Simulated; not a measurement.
## The substitutional impurity C_N in GaN (P6_3mc) at charge +1

How does the lattice of GaN (P6_3mc) respond to C_N at charge +1, and which states lie at the filling edge? The model is a cell of 128 host atoms with 1 N taken out and 1 C put in.

Main program and level: unnamed code; plane-wave PAW DFT, PBEsol and HSE06 form with 0.31 exact exchange; relaxation and single points of a defect supercell at fixed charge in a uniform background.

Report form: the programs' logs are mostly left out.

In doubt: the hybrid run may have settled on a false gap or state (steps 4, 5), so the values of those runs are not to be relied on.

**1. The structure**

The cell holds 128 atoms: 64 Ga, 63 N and 1 C. Cell: a = 15.131 Å, b = 15.131 Å, c = 12.158 Å, α = 125.7°, β = 125.7°, γ = 93.6°. It derives from GaN (space group P6_3mc). Nearest the centre at fractional (0.552, 0.386, 0.500): C90 at 0.00 Å, Ga8 at 1.95 Å, Ga117 at 1.95 Å, Ga86 at 1.95 Å, Ga20 at 1.95 Å, N94 at 3.18 Å, N15 at 3.18 Å, N127 at 3.18 Å. The cell carries charge +1.

The host's dielectric constants go in as inputs: (5.84, 5.84, 6.02) for the electrons alone, (10.09, 10.09, 11.20) with the ions, from a response run on this crystal (DFPT, PBEsol) at that run's own cell.

The cell's shortest repeat is 12.2 Å.

The run is spin-polarised, with the moment locked to 2 μB.

**2. Geometry, PBEsol**

Each atom starts 0.05 Å or so off its site in a random direction: a symmetric start keeps its symmetry, and would miss off-centre moves and Jahn–Teller distortions. Forces are taken at one point at (¼, ¼, ¼). The cell holds 1 electron fewer than the neutral one, with a uniform background that keeps it neutral on the whole. The moment is locked at 2 μB to get this spin state; other moments, where tried, are runs of their own.

qp1_M2.relax/input.yaml reads:

```yaml
crystal:
  lattice:
    - [-4.77691746, 2.75795458, 5.17806031]
    - [4.77691746, -2.75795458, 5.17806031]
    - [1.59230582, 2.75795458, -5.17806031]
  atoms:
    - { symbol: Ga, position: [0.41611, 0.082776, 0.0] }
    - { symbol: Ga, position: [0.41611, 0.582776, 0.5] }
    - { symbol: Ga, position: [0.91611, 0.082776, 0.5] }
    - { symbol: Ga, position: [0.91611, 0.582776, 0.0] }
    - { symbol: Ga, position: [0.332776, 0.16611, 0.5] }
    - { symbol: Ga, position: [0.332776, 0.66611, 0.0] }
    - { symbol: Ga, position: [0.832776, 0.16611, 0.0] }
    - { symbol: Ga, position: [0.832776, 0.66611, 0.5] }
    - { symbol: "N", position: [0.104724, 0.27139, 0.5] }
    - { symbol: "N", position: [0.104724, 0.77139, 0.0] }
    - { symbol: "N", position: [0.604724, 0.27139, 0.0] }
    - { symbol: "N", position: [0.604724, 0.77139, 0.5] }
    - { symbol: "N", position: [0.02139, 0.354724, 0.0] }
    - { symbol: "N", position: [0.02139, 0.854724, 0.5] }
    - { symbol: "N", position: [0.52139, 0.354724, 0.5] }
    - { symbol: "N", position: [0.52139, 0.854724, 0.0] }
  supercell: [2, 2, 2]
  defects: [{ substitution: { at: 89, symbol: C } }]
total_charge: 1
basis:
  ecutwfc: 420
  xc_grid: 2
hamiltonian:
  xc: pbesol
kpoints:
  mp_grid: { grid: [1, 1, 1], shift: [0.25, 0.25, 0.25] }
magnetization:
  spin_polarized: true
  initial_magnetization: 2
  spin_locking: { lock_magnetization: hard }
scf:
  occupations: { method: fixed }
  max_iter: 80
output:
  forces: true
  charged_corrections:
    epsilon: [5.84, 5.84, 6.02]
    static_epsilon: [10.09, 10.09, 11.2]
    defect_position: [0.552361, 0.385695, 0.5]
relax:
  f_tol: 0.02
  max_steps: 60
  random_displacement: { amplitude: 0.05, seed: 14 }
checkpoint:
  write: "../qp1_M2.relax.run"
  compress: false
  write_wavefunctions: true
  write_every: 100000
```

Run with:

```sh
> dft run input.yaml --threads 10 --pin off --max-ram 65945MiB --backend cuda --events-out ev --progress --plain --runs-dir out
```

It took 16 s on 1 × NVIDIA H100 80GB HBM3 with 10 threads of AMD EPYC 7R13 (Zen 3), shared host; peak memory 3.7 GiB; 42 s of CPU time.

The steps of the relaxation:

```tsv
step	energy less that of the first step (eV)	largest force component (eV/Å)
1	0.0000	1.7150
2	-2.1346	0.9092
3	-3.0140	0.1286
4	-3.0228	0.0860
5	-3.0240	0.0408
6	-3.0243	0.0062
```

The atoms that moved most (Å, from the sites as typed, ahead of the random displacement):

```tsv
atom	dx	dy	dz	length
Ga117	0.046	-0.013	0.011	0.049
Ga8	0.034	-0.033	0.011	0.049
Ga20	-0.016	0.009	-0.039	0.043
Ga86	-0.027	0.015	-0.012	0.033
N121	0.031	-0.004	0.000	0.032
N12	0.019	-0.025	0.000	0.031
N73	-0.027	0.005	-0.002	0.027
N92	-0.017	0.021	-0.002	0.027
```

The largest force component ends at 0.0062 eV/Å, within the tolerance of 0.02 eV/Å. The energy fell by 3.02 eV, counted from the randomly displaced start.

Neighbours of C90 at the end:

```tsv
atom	distance (Å)
Ga86	1.953
Ga8	1.981
Ga117	1.981
Ga20	2.012
N96	3.164
N127	3.179
N78	3.179
N107	3.186
N11	3.186
N92	3.200
N73	3.200
N94	3.201
Ga113	3.201
N15	3.201
N93	3.206
N121	3.227
```

**3. Single point**

The relaxed structure is kept and the sampling changed to a 2×2×2 shifted mesh. This run also reports how far each state near the gap is spread, and the spin density at the nuclei.

The sampling is now a 2×2×2 shifted mesh.

qp1_M2.semi/input.yaml reads:

```yaml
crystal:
  checkpoint: "../qp1_M2.relax.run"
  host: checkpoint
total_charge: 1
basis:
  ecutwfc: 420
  xc_grid: 2
hamiltonian:
  xc: pbesol
kpoints:
  mp_grid: { grid: [2, 2, 2], shift: [0.5, 0.5, 0.5] }
magnetization:
  spin_polarized: true
  initial_magnetization: 2
  spin_locking: { lock_magnetization: hard }
scf:
  occupations: { method: fixed }
  max_iter: 80
output:
  forces: true
  charged_corrections:
    epsilon: [5.84, 5.84, 6.02]
    static_epsilon: [10.09, 10.09, 11.2]
    defect_position: [0.552361, 0.385695, 0.5]
  eigenvalues: true
  eigenstates: { localisation: true }
  populations: true
  efg: {}
  write_density: true
  write_potential: true
  volumetric_format: npy
checkpoint:
  read: "../qp1_M2.relax.run"
  write: "../qp1_M2.semi.run"
  compress: false
  write_wavefunctions: false
  write_every: 100000
```

The job ended after 33 s (1 × NVIDIA H100 80GB HBM3 with 10 threads; peak memory 5.4 GiB).

Under PBEsol at a 2×2×2 shifted mesh the largest force component on this structure is 0.31 eV/Å, so it isn't at rest in these settings.

States next to the filling edge at the first k-point, on the run's own zero (eigenstates.tsv). The participation number counts the atoms that a state is spread over, of 128; bands count from 0.

```tsv
spin	band	energy (eV)	occupation	participation	largest share on	share
down	568	9.067	1.00	70.5	N45	0.03
down	569	9.161	1.00	38.4	C90	0.12
down	570	9.196	1.00	58.4	C90	0.05
down	571	9.233	1.00	44.5	C90	0.06
down	572	9.383	1.00	37.7	C90	0.12
down	573	9.416	1.00	57.1	N26	0.03
down	574	9.603	0.00	12.7	C90	0.24
down	575	9.721	0.00	13.1	C90	0.22
down	576	12.798	0.00	104.8	N91	0.01
down	577	12.849	0.00	104.7	N27	0.02
down	578	13.761	0.00	113.6	N43	0.01
up	570	9.125	1.00	54.9	C90	0.06
up	571	9.153	1.00	43.9	C90	0.08
up	572	9.311	1.00	72.0	C90	0.04
up	573	9.394	1.00	32.7	C90	0.13
up	574	9.398	1.00	56.2	N26	0.03
up	575	9.519	1.00	27.1	C90	0.13
up	576	12.779	0.00	104.8	N91	0.01
up	577	12.823	0.00	104.8	N27	0.02
up	578	13.739	0.00	113.7	N16	0.01
up	579	13.745	0.00	111.4	N58	0.02
up	580	13.861	0.00	103.3	Ga69	0.02
```

Under PBEsol at the first k-point of a 2×2×2 shifted mesh, the highest filled state is spin up, spread over 27 of 128 atoms, and the lowest empty one, 0.08 eV above it, is spin down, spread over 13 of 128 atoms.

Valence electrons by atom (Löwdin), nearest atoms first, with the excess over far atoms of the same element, which can also hold differences between inequivalent host sites (the log counts sites from 0):

```tsv
atom	distance from the centre (Å)	electrons	excess
C90	0.02	4.669	-
Ga86	1.97	12.292	0.047
Ga117	1.98	12.291	0.046
Ga8	1.98	12.291	0.046
Ga20	1.99	12.286	0.041
N94	3.18	5.688	-0.015
N15	3.18	5.688	-0.015
N107	3.18	5.686	-0.017
```

The largest moments in the atoms' spheres: C90 0.33, N107 0.06, N11 0.06, N94 0.06, N15 0.06, N96 0.05 μB.

Isotropic hyperfine couplings from the contact spin densities (Fermi contact term with core polarisation, no dipolar part), the largest:

```tsv
atom	isotope	distance from the centre (Å)	contact spin density (e/Å³)	A (MHz)
Ga86	69Ga	1.97	-0.523	-41.7
Ga117	69Ga	1.98	-0.493	-39.3
Ga8	69Ga	1.98	-0.493	-39.3
Ga20	69Ga	1.99	-0.423	-33.7
Ga113	69Ga	3.22	-0.181	-14.4
Ga104	69Ga	4.91	-0.170	-13.5
Ga21	69Ga	4.92	-0.170	-13.5
C90	13C	0.02	0.153	12.8
Ga102	69Ga	4.92	-0.157	-12.5
Ga6	69Ga	4.93	-0.157	-12.5
```

Spin density in the ab plane at fractional z = 0.500, through the centre, with atoms of Ga and N and C within 0.45 Å of it.

Ten even steps from '0' (0.00 e/Å³) to '9' (0.23 e/Å³), each cell a mean:
```
0000000000000000000000000000000000000000000
0000000000000000000000000000000000000000000
0000000000000000000000000000000000000000000
0000000000000000000000000000000000000000000
0000000000000000000000000000000000000000000
0000000000000000000000000000000000000000000
0000000000000000000000000000000000000000000
0000000000000000000000000000000000000000000
0000000000000000000000000000000000000000000
0000000000000000000000000000000000000000000
0000000000000000000000000000000000000000000
0000000000000000000000000000000000000000000
0000000000000000000000000000000000000000000
0000000000000000000000124310000222200000000
0000000000000000000002599620000110000000000
0000000000000000000002454210000000000000000
0000000000000000000000000000000000000000000
0000000000000000000000000000000000000000000
0000000000000000000000100000000000000000000
0000000000000000000001210000000000000000000
0000000000000000000001100000000000000000000
0000000000000000000000000000000000000000000
0000000000000000000000000000000000000000000
0000000000000000000000000000000000000000000
```
Columns run along a (15.1 Å), rows up along b (15.1 Å). Atoms in or near the plane, at fractional coordinates: Ga at (0.21, 0.04), Ga at (0.46, 0.29), Ga at (0.17, 0.33), Ga at (0.42, 0.08), N at (0.05, 0.39), N at (0.30, 0.14), N at (0.01, 0.18), N at (0.26, 0.43), Ga at (0.21, 0.54), Ga at (0.46, 0.79), Ga at (0.17, 0.83), Ga at (0.42, 0.58), N at (0.05, 0.89), N at (0.30, 0.64) and more.

Electrostatic potential energy in the ab plane at fractional z = 0.500, through the centre, with atoms of Ga and N and C within 0.45 Å of it. With pseudopotentials it is smooth inside the atoms' cores, unlike the true potential.

Ten even steps from '0' (-42 eV) to '9' (14 eV), each cell a mean:
```
9999999887767999999999999999988766899999999
9767999997101799999999866899999400499999999
7101787677546999999999400387767645899999999
7546865556899999997767645775555799999998767
6899865556899999975555799975556899999986555
6899988889999999975555899998889999999986555
6689999999999999998876679999999999999998877
0059999999997679999960028999999998668999982
4689999999960027876775579999999983005876776
9999999876775577555569999999877776457655557
9999998555568997555579999999655557998655568
9999998655579999888899999998655568999988899
9999999887767999999999999999988766899999999
9767999997101799999999866799999400499999999
7101787677546999999999400388777645899999999
7546865556899999998777755775555799999998767
6899865556899999975555799975555799999986555
6899988889999999975555899998788999999986555
6689999999999999998776689999999999999998887
0059999999997679999960028999999998668999982
4689999999960027877774479999999983005876776
9999999876775477555568999999876776457655557
9999998555568997555579999999655557998655568
9999998655579999888899999998755568999988899
```
Columns run along a (15.1 Å; values clipped at the 3rd and 97th percentile), rows up along b (15.1 Å). Atoms in or near the plane, at fractional coordinates: Ga at (0.21, 0.04), Ga at (0.46, 0.29), Ga at (0.17, 0.33), Ga at (0.42, 0.08), N at (0.05, 0.39), N at (0.30, 0.14), N at (0.01, 0.18), N at (0.26, 0.43), Ga at (0.21, 0.54), Ga at (0.46, 0.79), Ga at (0.17, 0.83), Ga at (0.42, 0.58), N at (0.05, 0.89), N at (0.30, 0.64) and more.

Valence density in the ab plane at fractional z = 0.500, through the centre, with atoms of Ga and N and C within 0.45 Å of it. It is the smooth field of the valence electrons, not physical close to the nuclei.

Ten steps, logarithmic in the rise over the least value, from '0' (0 e/Å³) to '9' (24 e/Å³), each cell a mean:
```
0010000112343210000000001000012343210000000
1333210013555310000001233210012455421000000
3555322333443210000012455422333344310000001
3444238973110000001233344326995211000001233
3211137862000000025995211125873100000013798
2100001110000000015874210001111000000013786
4321000000000100001233431000000000100000123
5542000000123431001245553100000012332100135
4421000000245553223334431000000134554223334
1100000123334432499621100000013334443369842
0000001489731111478510000001269852111268731
0000001478521000111100000001268731000011100
0010000112343210000000011000012333210000000
1343210013555310000001233210012455421000000
3555322333443210000012344322232344310000001
3444238973110000001222333335995211000001233
3211137862000000025995211125884100000013798
2100001110000000025884210001111000000013786
4321000000000100001233331000000000100000123
5542000000023431001245553100000012332100135
4421000000235553223334432000000124554223334
1100000123334432489621100000013334443369842
0000001489731111488520000001269852111268731
0000001478521000111100000001268731000011100
```
Columns run along a (15.1 Å), rows up along b (15.1 Å). Atoms in or near the plane, at fractional coordinates: Ga at (0.21, 0.04), Ga at (0.46, 0.29), Ga at (0.17, 0.33), Ga at (0.42, 0.08), N at (0.05, 0.39), N at (0.30, 0.14), N at (0.01, 0.18), N at (0.26, 0.43), Ga at (0.21, 0.54), Ga at (0.46, 0.79), Ga at (0.17, 0.83), Ga at (0.42, 0.58), N at (0.05, 0.89), N at (0.30, 0.64) and more.

**4. Relaxing the atoms, HSE06 form with 0.31 exact exchange**

A change of functional changes the forces, most of all where a carrier localises, so the structure is relaxed again under HSE06 form with 0.31 exact exchange.

The sampling is now the zone centre alone.

qp1_M2.hrelax/input.yaml reads:

```yaml
crystal:
  checkpoint: "../qp1_M2.relax.run"
  host: checkpoint
total_charge: 1
basis:
  ecutwfc: 420
  xc_grid: 2
hamiltonian:
  xc: { preset: hse06, exx: 0.31 }
kpoints:
  mp_grid: { grid: [1, 1, 1] }
magnetization:
  spin_polarized: true
  initial_magnetization: 2
  spin_locking: { lock_magnetization: hard }
scf:
  occupations: { method: fixed }
  max_iter: 80
output:
  forces: true
  charged_corrections:
    epsilon: [5.84, 5.84, 6.02]
    static_epsilon: [10.09, 10.09, 11.2]
    defect_position: [0.552361, 0.385695, 0.5]
relax:
  f_tol: 0.02
  max_steps: 40
  escape_saddle: false
checkpoint:
  read: "../qp1_M2.relax.run"
  write: "../qp1_M2.hrelax.run"
  compress: false
  write_wavefunctions: true
  write_every: 100000
```

Elapsed: 8.1 min, on 1 × NVIDIA H100 80GB HBM3 with 10 threads; peak memory 4 GiB; 25 min of CPU time.

Relaxation path (22 of 23):

```tsv
step	energy less that of the first step (eV)	largest force component (eV/Å)
1	0.0000	1.0816
2	-0.1127	0.7787
3	-0.1832	0.2254
4	-0.1929	0.0736
5	-0.1958	0.0794
6	0.5323	3.2401
7	-0.1989	0.1059
8	-0.1790	0.4011
9	-0.2030	0.0813
10	-0.1998	0.1857
11	-0.2086	0.0716
13	-0.2154	0.1902
14	-0.2241	0.2525
15	-0.2436	0.4683
16	-0.2542	0.3481
17	-0.2658	0.1291
18	-0.2657	0.1313
19	-0.2658	0.1294
20	-0.2657	0.1318
21	-0.2713	0.0877
22	-0.2728	0.0080
23	-0.2728	0.0078
```

Relaxation steps 6, 8, 10, 18, 20 were tried and not accepted.

The atoms that moved most (Å):

```tsv
atom	dx	dy	dz	length
Ga86	-0.057	0.033	0.085	0.108
C90	0.004	-0.003	-0.102	0.102
Ga8	-0.037	-0.064	0.057	0.093
Ga117	0.037	0.064	0.057	0.093
Ga20	0.021	-0.012	-0.062	0.067
N12	-0.021	0.032	-0.004	0.039
N121	-0.039	0.002	-0.004	0.039
N15	0.004	-0.016	-0.032	0.036
```

The largest force component ends at 0.0078 eV/Å, within the tolerance of 0.02 eV/Å. The energy fell by 0.27 eV.

Neighbours of C90 at the end:

```tsv
atom	distance (Å)
Ga20	1.972
Ga86	2.085
Ga8	2.093
Ga117	2.093
N93	3.140
N15	3.152
N94	3.152
N92	3.177
N73	3.177
N11	3.181
N107	3.181
N12	3.185
N121	3.185
```

**5. Single point**

This run also reports how far each state near the gap is spread, and the spin density at the nuclei.

qp1_M2.hyb/input.yaml reads:

```yaml
crystal:
  checkpoint: "../qp1_M2.hrelax.run"
  host: checkpoint
total_charge: 1
basis:
  ecutwfc: 420
  xc_grid: 2
hamiltonian:
  xc: { preset: hse06, exx: 0.31 }
kpoints:
  mp_grid: { grid: [1, 1, 1] }
magnetization:
  spin_polarized: true
  initial_magnetization: 2
  spin_locking: { lock_magnetization: hard }
scf:
  occupations: { method: fixed }
  max_iter: 80
output:
  forces: true
  charged_corrections:
    epsilon: [5.84, 5.84, 6.02]
    static_epsilon: [10.09, 10.09, 11.2]
    defect_position: [0.552361, 0.385695, 0.5]
  eigenvalues: true
  eigenstates: { localisation: true }
  populations: true
  efg: {}
  write_density: true
  write_potential: true
  volumetric_format: npy
checkpoint:
  read: "../qp1_M2.hrelax.run"
  write: "../qp1_M2.hyb.run"
  compress: false
  write_wavefunctions: false
  write_every: 100000
```

It took 67 s on 1 × NVIDIA H100 80GB HBM3 with 10 threads; peak memory 3.9 GiB.

Under HSE06 form with 0.31 exact exchange at the zone centre alone, the highest filled state is spin down, spread over 66 of 128 atoms, and the lowest empty one, 1.26 eV above it, is spin down, spread over 5 of 128 atoms.

The largest moments in the atoms' spheres: C90 0.71, N73 0.08, N92 0.08, N12 0.08, N121 0.08, N107 0.08 μB.

Contact couplings A = (2/3) μ0 ge μB gN μN ρs / (2S h), for each element's most abundant magnetic isotope:

```tsv
atom	isotope	distance from the centre (Å)	contact spin density (e/Å³)	A (MHz)
Ga8	69Ga	2.06	-1.38	-110.0
Ga117	69Ga	2.06	-1.38	-110.0
Ga86	69Ga	2.06	-1.37	-109.1
Ga20	69Ga	2.05	-1.13	-90.4
C90	13C	0.08	0.387	32.2
```

(Continued in part 2 of 2.)

[Logs are printed without paths, hosts, clocks, repeated set-up lines and the standing remarks that a program may print on its own settings, such as how far it seeks lower states.]

[Hosts, paths, dates, database ids (printed as entryN), source tags and the programs' standing remarks are cut or masked in the printed files.]

[A defect's name tells the site on which it was built; relaxed atoms can leave that site.]

[For some hosts the program warned that the k-mesh of the response run may be too coarse for force constants and the static dielectric constant; such warnings are not shown here.]
